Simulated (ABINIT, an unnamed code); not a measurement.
# SrCd2P2 (P-3m1): one start, several treatments of the self-energy, part 2 of 2

Wanted: the gap of SrCd2P2 (P-3m1) under several approximations, with cost.

ABINIT 10.8.3; LDA and many-body steps on it, plane waves. Known limits of the many-body steps: not at the basis limit; screening runs away on this mesh; no spin-orbit coupling; coarse k mesh.

So far. Step 4 (G0W0, Godby-Needs plasmon pole): The gap on the mesh goes from 0.51 eV to 1.19 eV, a correction of +0.68 eV. Step 5 (G0W0, von der Linden-Horsch plasmon pole): Against G0W0 in ABINIT (3×3×2 mesh, 141 bands, screening to 141.5 eV, Godby-Needs plasmon pole), the gap moves by −0.032 eV.

### Step 6. G0W0, Engel-Farid plasmon pole

Level of this step: G0W0 on LDA, plane waves, norm-conserving pseudopotentials (ABINIT).

Input file run.abi:

```
acell 3*1.0 Angstrom
rprim 
  4.359522220972 0.000000000007 0.000000000000
  -2.179761110492 3.775456991721 0.000000000000
  0.000000000000 0.000000000000 7.311534070000
ntypat 3
znucl 38 48 15
natom 5
typat 1 2 2 3 3
xred 
  0.000000000000 0.000000000000 0.000000000000
  0.333333333333 0.666666666667 0.634871280000
  0.666666666667 0.333333333333 0.365128720000
  0.666666666667 0.333333333333 0.745674790000
  0.333333333333 0.666666666667 0.254325210000
pp_dirpath "pseudos"
pseudos "Sr.upf, Cd.upf, P.upf"
ecut 47
ngkpt 3 3 2
nshiftk 1
shiftk 0 0 0
kptopt 1
chksymbreak 0
istwfk *1
occopt 1
irdwfk 1
optdriver 4
nband 141
gwcalctyp 0
ecutsigx 47
symsigma 1
nkptgw 1
kptgw 
  0.0000000000 0.0000000000 0.0000000000
bdgw 
  29 32
ecuteps 5.2
irdscr 1
ppmodel 4
indata_prefix "in"
outdata_prefix "out"
tmpdata_prefix "tmp"
```

The run is started by

```
> OMP_NUM_THREADS=1 mpirun -n 8 abinit run.abi > log
```

Numbers of over 12 decimals in the logs are rounded to 6 here.

Log:

```text
.Version 10.8.3 of ABINIT. v10.8.2 released Aug 2026.

 Symmetries : space group P-3 m 1 (#164); Bravais hP (primitive hexag.)
[... echo of the input left out ...]
== DATASET  1 ==================================================================
-   mpi_nproc: 8, omp_nthreads: 1 (-1 if OMP is not activated)

--- !DatasetInfo
iteration_state: {dtset: 1, }
dimensions: {natom: 5, nkpt: 6, mband: 141, nsppol: 1, nspinor: 1, nspden: 1, mpw: 12546, }
cutoff_energies: {ecut:  47.0, pawecutdg:  -1.0, }
[...]
30   6.796 -13.067 -14.871   1.460   0.783  -0.277 -13.336  -0.269   6.527
       31   7.305 -10.816  -6.518  -3.860   0.801  -0.249 -10.466   0.350   7.655
       32   7.520 -12.469  -8.044  -3.686   0.803  -0.245 -11.876   0.594   8.114

== END DATASET(S) ==============================================================
================================================================================

 -outvars: echo values of variables after computation  --------
           etotal      0.0000000000E+00
            nband         141
             nkpt           6
          spgroup         164
 [... the other variables as echoed above ...]

 Calculation completed.
```

Numbers from this step:

* G0W0 gap on the points computed: 1.128 eV
* starting gap on the mesh: 0.5089 eV
* k of the valence top: 0, 0, 0
* k of the conduction bottom: 0, 0, 0
* least direct G0W0 gap on the computed points: 1.128 eV

Against G0W0 in ABINIT (3×3×2 mesh, 141 bands, screening to 141.5 eV, Godby-Needs plasmon pole), the gap moves by −0.058 eV.

### Step 7. One-shot Hartree-Fock

This step: one-shot Hartree-Fock on LDA, plane waves, norm-conserving pseudopotentials.

run.abi, as its differences from that of step 6:

```diff
@@ -27,4 +27,4 @@
 optdriver 4
-nband 141
-gwcalctyp 0
+nband 34
+gwcalctyp 5
 ecutsigx 47
@@ -36,5 +36,4 @@
   29 32
-ecuteps 5.2
-irdscr 1
-ppmodel 4
+ixc_sigma 40
+fftgw 31
 indata_prefix "in"
```

Log:

```text
.Version 10.8.3 of ABINIT. v10.8.2 released Aug 2026.

 Symmetries : space group P-3 m 1 (#164); Bravais hP (primitive hexag.)
[... echo of the input left out ...]
== DATASET  1 ==================================================================
-   mpi_nproc: 8, omp_nthreads: 1 (-1 if OMP is not activated)

--- !DatasetInfo
iteration_state: {dtset: 1, }
dimensions: {natom: 5, nkpt: 6, mband: 34, nsppol: 1, nspinor: 1, nspden: 1, mpw: 12546, }
cutoff_energies: {ecut:  47.0, pawecutdg:  -1.0, }
[...]
30   6.796 -13.067 -14.871   0.000   1.000   0.000 -14.871  -1.804   4.992
       31   7.305 -10.816  -6.518   0.000   1.000   0.000  -6.518   4.298  11.603
       32   7.520 -12.469  -8.044   0.000   1.000   0.000  -8.044   4.425  11.945

== END DATASET(S) ==============================================================
================================================================================

 -outvars: echo values of variables after computation  --------
           etotal      0.0000000000E+00
            nband          34
             nkpt           6
          spgroup         164
 [... the other variables as echoed above ...]

 Calculation completed.
```

Numbers from this step:

```yaml
quasiparticle_gap_on_the_points_computed: 6.611 eV
starting_gap_on_the_mesh: 0.5089 eV
k_of_the_valence_top: 0, 0, 0
k_of_the_conduction_bottom: 0, 0, 0
least_direct_quasiparticle_gap_on_the_computed_points: 6.611 eV
```

Against G0W0 in ABINIT (3×3×2 mesh, 141 bands, screening to 141.5 eV, Godby-Needs plasmon pole), the gap moves by +5.425 eV.

### Step 8. The runs together

```csv
run,mesh,bands,screening cutoff (eV),DFT gap (eV),gap on the mesh (eV),direct (eV),ε∞ used
"G0W0, Godby-Needs plasmon pole",3×3×2,141,141.5,0.509,1.186,1.186,96.24
"G0W0, von der Linden-Horsch plasmon pole",3×3×2,141,141.5,0.509,1.154,1.154,96.24
"G0W0, Engel-Farid plasmon pole",3×3×2,141,141.5,0.509,1.128,1.128,96.24
one-shot Hartree-Fock,3×3×2,-,-,0.509,6.611,6.611,-
```

### Step 9. Results

| Property | Result |
| --- | --- |
| G0W0, Godby-Needs plasmon pole | 1.186 eV |
| G0W0, von der Linden-Horsch plasmon pole | 1.154 eV |
| G0W0, Engel-Farid plasmon pole | 1.128 eV |
| one-shot Hartree-Fock | 6.611 eV |
| known limits | not at the basis limit; screening runs away on this mesh; no spin-orbit coupling; coarse k mesh |

In words: G0W0, von der Linden-Horsch plasmon pole: −0.032 eV against G0W0, Godby-Needs plasmon pole. G0W0, Engel-Farid plasmon pole: −0.058 eV against G0W0, Godby-Needs plasmon pole. One-shot Hartree-Fock: +5.425 eV against G0W0, Godby-Needs plasmon pole. Bare exchange alone opens the gap to 6.61 eV; against G0W0, correlation takes back 5.42 eV. Bands and cutoff are finite, so the gap is not at the basis limit. The miss can reach some tenths of an eV and take either sign; the mesh is an error of its own. In the G0W0 runs levels were corrected at 1 k point alone, so a gap called «on the mesh» is the least over those, and an edge elsewhere would be missed. The 3×3×2 mesh is coarse for this cell, which bears on the long-range parts of exchange and screening. For the LDA start: On this mesh the RPA ε∞ passes 90, more than nearly any semiconductor shows; a coarse mesh does this where one point with a narrow direct gap carries much weight. The screening is then too strong, and the G0W0 gap should not be taken as the material's. The many-body steps are scalar-relativistic: spin-orbit coupling is not in them.

[Paths, hosts, dates, memory and timing lines, banners, echoed tables and standing remarks are left out of the program output.]

[Logs are printed without paths, hosts, clocks, repeated set-up lines and the standing remarks that a program may print on its own settings, such as how far it seeks lower states.]

[Runs of the session that timed out or met a known fault of the program may be left out.]

[Hosts, paths, dates, database ids (printed as entryN), source tags and the programs' standing remarks are cut or masked in the printed files.]

[G0W0 gaps are taken among the corrected bands and points alone; a level outside them can change the order at an edge.]

[Where the unnamed code stands beside ABINIT at settings called matched, ABINIT's density can come from a denser mesh and the files from another edition; pairs whose starting gaps differed by over 0.03 eV were left out, so agreement reads better than it is.]
